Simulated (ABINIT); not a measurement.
NiO2 (P-3m1), treated twice.

```
Ni O
1.0
     2.79878    0.00000    0.00000
    -1.39939    2.42382    0.00000
     0.00000    0.00000    4.61827
Ni O
1 2
Direct
  0.00000 0.00000 0.50000
  0.66667 0.33333 0.70604
  0.33333 0.66667 0.29396
```

The cell and positions are those that the Materials Project relaxed with its own functionals (PBE, PBE+U or r2SCAN), kept fixed.

The first (ABINIT, G0W0 on LDA, norm-conserving files, 3×3×2 mesh, 35 bands, screening to 114.3 eV, Godby-Needs plasmon pole) moved the gap on the mesh from 1.12 eV to 2.00 eV.

What gap does the second give (ABINIT, one-shot COHSEX on LDA, norm-conserving files, 3×3×2 mesh, 35 bands, screening to 114.3 eV, static)?

2.40 eV, that is +0.39 eV from the first. The static limit lacks the factor Z and usually overshoots.

In the one-shot COHSEX run levels were corrected at 3 k points alone, so a gap called «on the mesh» is the least over those, and an edge elsewhere would be missed.

A denser mesh or path gives a starting gap of 0.87 eV: the GW mesh misses a band edge, so its gaps are not the fundamental one.

Wall times in the study that this comes from, which may hold more runs than are used here (ABINIT, LDA, NiO2, 3 atoms, cutoff 45 Ha), all on 1 thread of Arm Neoverse V2, shared host:

| run | k-mesh | bands | screening cutoff | frequencies | wall time |
| --- | --- | --- | --- | --- | --- |
| SCF | 9×9×4 | – | – | – | 78 s |
| states at fixed density | 3×3×2 | 71 | – | – | 19 s |
| screening | 3×3×2 | 35 | 4.2 Ha | plasmon pole | 5.5 s |
| G0W0 self-energy | 3×3×2 | 35 | 4.2 Ha | plasmon pole | 3.8 s |
| one-shot COHSEX self-energy | 3×3×2 | 35 | 4.2 Ha | – | 2.4 s |

Each time is that of one step. Some steps read the files of earlier runs, which need not all be listed here.

[Paths, hosts, dates, memory and timing lines, banners, echoed tables and standing remarks are left out of the program output.]

[Logs are printed without paths, hosts, clocks, repeated set-up lines and the standing remarks that a program may print on its own settings, such as how far it seeks lower states.]

[Runs of the session that timed out or met a known fault of the program may be left out.]

[Hosts, paths, dates, database ids (printed as entryN), source tags and the programs' standing remarks are cut or masked in the printed files.]

[G0W0 gaps are taken among the corrected bands and points alone; a level outside them can change the order at an edge.]

[Where the unnamed code stands beside ABINIT at settings called matched, ABINIT's density can come from a denser mesh and the files from another edition; pairs whose starting gaps differed by over 0.03 eV were left out, so agreement reads better than it is.]
